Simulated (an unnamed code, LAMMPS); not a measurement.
## Molecular dynamics of amorphous 63SiO2-37Rb2O (mol %) (105 atoms)

Aim: follow amorphous 63SiO2-37Rb2O (mol %) (105 atoms) for a short time with forces from DFT, then look at structure and electrons in the last frame.

Calculated with the unnamed code; Kohn-Sham DFT, LDA, PAW (set soft_2), plane waves.

Most raw output is cut from this account.

## (1) The starting structure

The cell holds 105 atoms: 22 Si, 26 Rb and 57 O. Its edges and angles: a = 12.147 Å, b = 12.147 Å, c = 12.147 Å, α = 90.0°, β = 90.0°, γ = 90.0°. 105 atoms (22 Si, 26 K, 57 O) placed at random at 2.46 g/cm³, melted at 5000 K for 10 ps at fixed volume with the Morse and Coulomb pair potential with partial charges (Pedone, Malavasi, Menziani, Cormack and Segre, J. Phys. Chem. B 110, 11780 (2006)). Quenched from 5000 K to 300 K at 30 K/ps and fixed volume, held 10 ps at zero pressure, then minimised at fixed cell. Then K was replaced by Rb and the cell scaled by 1.013 (the potential has no terms for the new elements, so the cell is a start for a DFT relaxation).

What the set-up can't give: The quench rate of 30 K/ps is orders of magnitude faster than experiment, which tends to freeze in extra defects. The network of bonds at the start is that of the classical potential that made the cell. Sampling is at Γ alone, for a cell whose shortest periodic width is 12 Å.

## (2) Making the structure

A classical potential supplies the starting structure, since it reaches far longer times than DFT.

This step: classical MD, Morse and Coulomb pair potential with partial charges (Pedone, Malavasi, Menziani, Cormack and Segre, J. Phys. Chem. B 110, 11780 (2006)) (LAMMPS 22 Jul 2025 - Update 4).

File in.lmp:

```
# melt-quench of Si22K26O57
units metal
atom_style charge
boundary p p p
region box block 0 11.9820 0 11.9820 0 11.9820
create_box 3 box
mass 1 28.0850   # Si
mass 2 39.0983   # K
mass 3 15.9990   # O
create_atoms 1 random 22 636212 NULL overlap 1.5 maxtry 2000
create_atoms 2 random 26 636219 NULL overlap 1.5 maxtry 2000
create_atoms 3 random 57 636226 NULL overlap 1.5 maxtry 2000
pair_style hybrid/overlay pedone 5.5 coul/long 8.0
pair_coeff * * coul/long
pair_coeff 1 3 pedone 0.340554 2.006700 2.100000 1   # Si-O
pair_coeff 2 3 pedone 0.011612 2.062605 3.305308 5   # K-O
pair_coeff 3 3 pedone 0.042395 1.379316 3.618701 22   # O-O
set type 1 charge 2.4
set type 2 charge 0.6
set type 3 charge -1.2
kspace_style pppm 1.0e-4
neigh_modify delay 0 every 1 check yes
thermo_style custom step time temp pe press density
thermo_modify norm yes
timestep 0.002
thermo 100
min_style cg
minimize 1e-4 1e-4 200 2000
reset_timestep 0
velocity all create 5000 636213 mom yes dist gaussian
fix lim all nve/limit 0.05
fix lan all langevin 5000 5000 0.2 636214 zero yes
thermo 500
run 1000 post no
# [... 10 lines left out ...]
thermo 1666
fix md all npt temp 300 300 0.2 iso 0 0 2
run 5000 post no
unfix md
thermo 100
min_style cg
minimize 0 1e-3 2000 20000
write_dump all custom glass.dump id type xs ys zs modify sort id
```

On the command line:

```console
> lmp -in in.lmp -log none -nocite
```

## (3) Single point at the start

A single point comes first, to see the forces before anything moves.

File input.yaml:

```yaml
crystal:
  lattice:
    - [12.14687, 0.0, 0.0]
    - [0.0, 12.14687, 0.0]
    - [0.0, 0.0, 12.14687]
  atoms:
    - { symbol: Si, position: [0.27795, 0.40779, 0.20853] }
    - { symbol: Si, position: [0.13676, 0.67068, 0.83889] }
    - { symbol: Si, position: [0.72887, 0.09216, 0.7175] }
    - { symbol: Si, position: [0.83023, 0.00043, 0.92926] }
    - { symbol: Si, position: [0.22062, 0.04092, 0.72935] }
    - { symbol: Si, position: [0.70874, 0.66857, 0.65833] }
    - { symbol: Si, position: [0.38961, 0.06202, 0.22501] }
    - { symbol: Si, position: [0.4534, 0.27575, 0.07325] }
    - { symbol: Si, position: [0.31498, 0.55959, 0.43104] }
    - { symbol: Si, position: [0.64914, 0.90141, 0.55081] }
    - { symbol: Si, position: [0.15917, 0.60598, 0.09733] }
    - { symbol: Si, position: [0.69912, 0.31346, 0.15384] }
    - { symbol: Si, position: [0.96994, 0.5762, 0.28362] }
    - { symbol: Si, position: [0.17276, 0.98165, 0.09736] }
    - { symbol: Si, position: [0.91198, 0.80292, 0.76341] }
    - { symbol: Si, position: [0.06087, 0.13912, 0.92562] }
    - { symbol: Si, position: [0.07588, 0.62913, 0.5123] }
    - { symbol: Si, position: [0.97224, 0.34291, 0.4128] }
    - { symbol: Si, position: [0.87209, 0.48384, 0.60376] }
    - { symbol: Si, position: [0.30984, 0.86434, 0.89735] }
    - { symbol: Si, position: [0.73659, 0.58433, 0.16253] }
    - { symbol: Si, position: [0.0685, 0.87983, 0.57858] }
    - { symbol: Rb, position: [0.22135, 0.40046, 0.64013] }
    - { symbol: Rb, position: [0.47226, 0.12762, 0.54049] }
    - { symbol: Rb, position: [0.65721, 0.77066, 0.92172] }
    - { symbol: Rb, position: [0.72635, 0.22501, 0.4741] }
    - { symbol: Rb, position: [0.55998, 0.98937, 0.01373] }
    - { symbol: Rb, position: [0.93282, 0.77801, 0.05519] }
    - { symbol: Rb, position: [0.92157, 0.50316, 0.92147] }
    - { symbol: Rb, position: [0.45415, 0.14613, 0.80224] }
    - { symbol: Rb, position: [0.49142, 0.58537, 0.91962] }
    - { symbol: Rb, position: [0.88034, 0.842, 0.33446] }
    - { symbol: Rb, position: [0.13949, 0.12692, 0.35713] }
    - { symbol: Rb, position: [0.67659, 0.04699, 0.24273] }
    - { symbol: Rb, position: [0.29102, 0.27697, 0.45714] }
    - { symbol: Rb, position: [0.54644, 0.46066, 0.32882] }
    - { symbol: Rb, position: [0.18067, 0.80734, 0.31038] }
    - { symbol: Rb, position: [0.54394, 0.78846, 0.35137] }
    - { symbol: Rb, position: [0.57051, 0.41326, 0.65936] }
    - { symbol: Rb, position: [0.92134, 0.08948, 0.18116] }
    - { symbol: Rb, position: [0.4437, 0.75459, 0.15142] }
    - { symbol: Rb, position: [0.22101, 0.39581, 0.90061] }
    - { symbol: Rb, position: [0.81671, 0.2843, 0.87704] }
    - { symbol: Rb, position: [0.89058, 0.06378, 0.48451] }
    - { symbol: Rb, position: [0.01182, 0.31048, 0.13863] }
    - { symbol: Rb, position: [0.41616, 0.72304, 0.63762] }
    - { symbol: Rb, position: [0.32429, 0.92395, 0.46172] }
    - { symbol: Rb, position: [0.01741, 0.26291, 0.69136] }
    - { symbol: O, position: [0.12617, 0.09614, 0.03622] }
    - { symbol: O, position: [0.51904, 0.9122, 0.5488] }
    - { symbol: O, position: [0.24004, 0.69684, 0.13391] }
    - { symbol: O, position: [0.39328, 0.4871, 0.50871] }
    - { symbol: O, position: [0.81272, 0.71897, 0.73293] }
    - { symbol: O, position: [0.72231, 0.44847, 0.16082] }
    - { symbol: O, position: [0.18772, 0.56518, 0.48359] }
    - { symbol: O, position: [0.26471, 0.01427, 0.18982] }
    - { symbol: O, position: [0.8005, 0.25386, 0.09819] }
    - { symbol: O, position: [0.77385, 0.62559, 0.04339] }
    - { symbol: O, position: [0.20445, 0.30854, 0.2426] }
    - { symbol: O, position: [0.63583, 0.18054, 0.6875] }
    - { symbol: O, position: [0.23677, 0.9159, 0.99842] }
    - { symbol: O, position: [0.3032, 0.49136, 0.31253] }
    - { symbol: O, position: [0.01519, 0.65099, 0.3871] }
    - { symbol: O, position: [0.58669, 0.29595, 0.07409] }
    - { symbol: O, position: [0.98054, 0.44901, 0.32435] }
    - { symbol: O, position: [0.12053, 0.62339, 0.96834] }
    - { symbol: O, position: [0.87435, 0.43253, 0.72134] }
    - { symbol: O, position: [0.84501, 0.60781, 0.24886] }
    - { symbol: O, position: [0.05638, 0.93224, 0.46048] }
    - { symbol: O, position: [0.42978, 0.8272, 0.92961] }
    - { symbol: O, position: [0.02024, 0.73585, 0.81066] }
    - { symbol: O, position: [0.27799, 0.13523, 0.66112] }
    - { symbol: O, position: [0.07835, 0.32437, 0.48673] }
    - { symbol: O, position: [0.8463, 0.13343, 0.6816] }
    - { symbol: O, position: [0.35268, 0.68406, 0.41608] }
    - { symbol: O, position: [0.67845, 0.76956, 0.57462] }
    - { symbol: O, position: [0.62762, 0.63935, 0.20669] }
    - { symbol: O, position: [0.04812, 0.59923, 0.17672] }
    [... 21 atom lines left out ...]
    - { symbol: O, position: [0.60739, 0.6353, 0.73251] }
    - { symbol: O, position: [0.70918, 0.94335, 0.44136] }
    - { symbol: O, position: [0.69761, 0.97552, 0.65483] }
    - { symbol: O, position: [0.76108, 0.56235, 0.5927] }
    - { symbol: O, position: [0.86779, 0.88821, 0.857] }
    - { symbol: O, position: [0.73497, 0.06166, 0.85267] }
kpoints:
  mp_grid: { grid: [1, 1, 1] }
hamiltonian:
  xc: lda
scf:
  occupations: { method: fermi_dirac, width: 0.05 }
output:
  forces: true
```

On the command line:

```console
> dft run input.yaml --threads 4 --pin off --max-ram 8192MiB --backend cpu --events-out ev --progress --plain --runs-dir out
```

It took 18 s on 4 threads of Arm Neoverse V2, shared host; peak memory 2.2 GiB.

Numbers from this run:

| Item | Value |
| --- | --- |
| free energy | -127589.6349 eV |
| free energy per atom | -1215.1394 eV/atom |
| SCF cycles | 10 |
| r.m.s. force component | 0.5345 eV/Å |
| longest force | 1.968 eV/Å |
| Fermi energy | 5.87 eV |

The r.m.s. force component of 0.53 eV/Å sets the starting point.

Neighbours are counted within 3.48 Å (O-Rb), 2.08 Å (O-Si).

Length of the force by element and coordination:

```tsv
element	coordination	atoms	mean length of the force (eV/Å)	spread	least	most
O	all	57	0.597	0.218	0.105	0.997
O	2	3	0.411	0.0911	0.310	0.531
O	3	17	0.479	0.227	0.105	0.907
O	4	18	0.597	0.178	0.314	0.975
O	5	12	0.767	0.0845	0.652	0.938
O	6	7	0.675	0.244	0.303	0.997
Rb	all	26	0.847	0.396	0.113	1.84
Rb	2	1	0.604	0	0.604	0.604
Rb	4	4	0.932	0.546	0.425	1.84
Rb	5	7	0.769	0.245	0.599	1.35
Rb	6	10	0.888	0.444	0.113	1.54
Rb	7	2	0.956	0.0259	0.930	0.981
Rb	8	2	0.763	0.386	0.378	1.15
Si	all	22	1.35	0.418	0.251	1.97
```

## (4) Dynamics at 400 K

A Langevin thermostat couples each atom to a heat bath, at the price of damped dynamics. The time step is 1.0 fs.

input.yaml, as its differences from that of step 3:

```diff
@@ -15 +15,8 @@
   forces: true
+md:
+  timestep: 1.0
+  n_steps: 172
+  ensemble: nvt_langevin
+  temperature: 400
+  initial_velocities: maxwell_boltzmann
+  seed: 3022
```

Elapsed: 34 min, on 4 threads; peak memory 2.5 GiB.

The program notes that it switched symmetry off.

Rows from the run:

```tsv
time (fs)	T (K)	potential (meV/atom)
0.0	396	0.0
11.0	288	14.3
23.0	314	16.9
34.0	386	12.2
46.0	421	8.6
57.0	384	8.7
69.0	380	7.8
80.0	411	7.2
92.0	413	7.3
103.0	411	9.3
115.0	439	7.8
126.0	404	13.1
138.0	406	9.3
149.0	412	8.6
161.0	396	11.0
172.0	410	10.4
```

Mean square displacement from the first frame to the last: Si 0.075 Å², Rb 0.16 Å², O 0.13 Å².

Table of mean square displacement by time lag:

```tsv
time lag (fs)	O (Å²)	Rb (Å²)	Si (Å²)
1.0	5.4e-5	1.4e-5	3.3e-5
4.0	8.5e-4	2.3e-4	5.2e-4
8.0	0.00320	9.1e-4	0.00193
11.0	0.00570	0.00170	0.00341
15.0	0.00966	0.00312	0.00566
18.0	0.0129	0.00446	0.00738
22.0	0.0173	0.00658	0.00957
25.0	0.0207	0.00841	0.0111
29.0	0.0252	0.0112	0.0129
32.0	0.0287	0.0135	0.0141
36.0	0.0333	0.0168	0.0157
39.0	0.0367	0.0195	0.0168
43.0	0.0412	0.0233	0.0183
47.0	0.0453	0.0274	0.0197
50.0	0.0482	0.0306	0.0207
54.0	0.0518	0.0350	0.0222
57.0	0.0544	0.0385	0.0233
61.0	0.0577	0.0432	0.0250
64.0	0.0603	0.0468	0.0265
68.0	0.0639	0.0518	0.0286
71.0	0.0667	0.0556	0.0302
75.0	0.0705	0.0608	0.0325
78.0	0.0734	0.0647	0.0343
82.0	0.0772	0.0701	0.0365
86.0	0.0811	0.0754	0.0386
```

Over the second half of 172 fs the temperature averages 415 K with swings of 18 K r.m.s. From first frame to last Rb has the largest mean square displacement, 0.16 Å² at the end; the farthest move is 0.79 Å. The count of bonds goes from 242 in the first frame to 253 in the last, by one set of cutoffs: 13 pairs passed out of them and 24 came within. The run spans 0.17 ps, too short for its means to be equilibrium values.

## (5) Local order late in the run

The g(r) is a mean over the second half; what follows it is taken at the last frame.

Bonds before and after, by the cutoffs listed below:

```tsv
pair	bonds before	bonds after	mean before (Å)	mean after (Å)	spread before (Å)	spread after (Å)
O-Rb	154	165	2.943	2.971	0.272	0.322
O-Si	88	88	1.633	1.640	0.040	0.049
```

Density 3.48 g/cm³, 17.07 Å³ an atom.

Mean of 14 frames. Pair distribution functions g(r), in bins of 0.2 Å:

```tsv
r (Å)	total	O-O	O-Rb	O-Si	Rb-Rb	Rb-Si	Si-Si
1.40	0.02	0.00	0.00	0.07	0.00	0.00	0.00
1.60	3.82	0.00	0.00	16.78	0.00	0.00	0.00
1.80	0.43	0.00	0.00	1.90	0.00	0.00	0.00
2.00	0.00	0.00	0.00	0.00	0.00	0.00	0.00
2.20	0.00	0.00	0.00	0.00	0.00	0.00	0.00
2.40	0.24	0.32	0.53	0.00	0.00	0.00	0.00
2.60	2.12	5.25	2.13	0.00	0.00	0.00	0.00
2.80	1.49	2.66	2.61	0.00	0.00	0.02	0.00
3.00	0.76	0.13	1.84	0.01	0.33	0.45	3.53
3.20	0.88	0.30	0.90	0.19	1.70	1.59	5.31
3.40	0.95	0.60	0.83	0.58	2.42	2.40	0.45
3.60	0.96	0.54	0.56	1.40	1.58	2.24	0.11
3.80	1.10	0.63	0.71	1.80	1.50	2.11	0.12
4.00	1.14	0.88	0.91	1.71	1.61	1.29	0.16
4.20	1.18	0.95	0.82	2.06	1.10	1.12	0.60
4.40	1.00	1.00	1.08	0.89	0.55	1.09	1.47
4.60	0.82	0.98	1.03	0.53	0.51	0.65	0.86
4.80	0.98	1.38	1.03	0.63	1.09	0.42	1.00
5.00	1.17	1.52	1.26	0.83	0.88	0.82	1.18
5.20	1.02	1.20	1.07	0.85	1.21	0.59	1.04
5.40	0.89	0.98	0.92	0.89	0.82	0.72	0.67
5.60	0.92	0.81	0.95	1.02	0.81	0.84	1.32
5.80	0.88	0.78	0.93	0.97	0.69	0.90	0.95
6.00	1.05	0.86	1.14	1.23	0.96	1.01	0.99
```

Bonds by pair of elements; cutoffs follow the first minimum of g(r), held within bounds set by covalent radii, and pairs that aren't listed don't count as bonded:

```tsv
pair A-B	cutoff (Å)	bonds	mean length (Å)	spread (Å)	shortest (Å)	B about A	A about B
O-Rb	3.62	165	2.97	0.322	2.40	2.90	6.35
O-Si	2.12	88	1.64	0.049	1.53	1.54	4
```

How many atoms have how many bonded neighbours:

```tsv
element	mean	3	4	5	6	7	8	9
O	4.44	10	22	16	8	1	0	0
Rb	6.35	0	1	6	9	5	3	2
Si	4	0	22	0	0	0	0	0
```

Bond angles, per cent of each kind in bins of 5°:

```tsv
angle (°)	Rb-O-Si	Rb-O-Rb	O-Si-O	Si-O-Si
50–55	0.0	0.5	0.0	0.0
55–60	0.4	1.5	0.0	0.0
60–65	1.3	5.8	0.0	0.0
65–70	1.3	6.3	0.0	0.0
70–75	2.6	7.3	0.0	0.0
75–80	4.0	13.1	0.0	0.0
80–85	7.5	10.2	0.0	0.0
85–90	9.3	7.3	0.0	0.0
90–95	11.1	4.9	1.5	0.0
95–100	11.9	6.3	3.8	0.0
100–105	8.4	6.8	17.4	0.0
105–110	9.3	1.5	34.1	0.0
110–115	4.4	1.9	25.8	0.0
115–120	5.3	2.9	14.4	0.0
120–125	3.5	2.9	1.5	3.2
125–130	4.9	1.9	1.5	6.5
130–135	4.0	1.5	0.0	19.4
135–140	3.5	4.9	0.0	16.1
140–145	1.8	1.5	0.0	16.1
145–150	1.3	2.9	0.0	9.7
150–155	1.3	1.9	0.0	12.9
155–160	0.9	1.9	0.0	6.5
160–165	0.9	1.9	0.0	3.2
165–170	0.4	1.0	0.0	0.0
170–175	0.4	0.5	0.0	3.2
175–180	0.0	1.0	0.0	3.2
```

Bond angles (no mean is given where the spread exceeds 20°):

```tsv
angle	count	mean (°)	spread (°)
Rb-O-Si	226	-	-
Rb-O-Rb	206	-	-
O-Si-O	132	109	5.9
Si-O-Si	31	144	12.3
```

Oxygen atoms by the number of network formers (Si, P, Ge, B, Al, As, Ga) bound to them:

```tsv
network formers bound to O	O atoms	per cent
0	0	0
1	26	45.6
2	31	54.4
```

Network units: each former by its oxygen neighbours and how many of them bridge to another former:

```tsv
former	O neighbours	bridging O	atoms
Si	4	2	7
Si	4	3	12
Si	4	4	3
```

Bond length by coordination (bonds to H left out):

```tsv
element	coordination	atoms	mean bond length (Å)
O	3	10	2.06
O	4	22	2.43
O	5	16	2.58
O	6	8	2.75
O	7	1	2.83
Rb	4	1	2.91
Rb	5	6	2.94
Rb	6	9	2.92
Rb	7	5	2.95
Rb	8	3	3.02
Rb	9	2	3.16
```

For some of the pairs, g(r) has its first main peak near 2.7 Å (O-O), 2.7 Å (O-Rb), 1.6 Å (O-Si), 3.4 Å (Rb-Rb) and 3.1 Å (Si-Si). Counting bonds as in the table, 39 % of O atoms have 4, 35 % of Rb atoms have 6 and all Si atoms have 4 bonded neighbours. 54 % of the oxygens bridge two formers (Si) and 46 % are non-bridging. The commonest Si unit has 4 oxygens, 3 of them shared with other formers (12 of 22 atoms).

(Part 1 of 2 ends here.)

[Logs are printed without paths, hosts, clocks, repeated set-up lines and the standing remarks that a program may print on its own settings, such as how far it seeks lower states.]

[Hosts, paths, dates, database ids (printed as entryN), source tags and the programs' standing remarks are cut or masked in the printed files.]
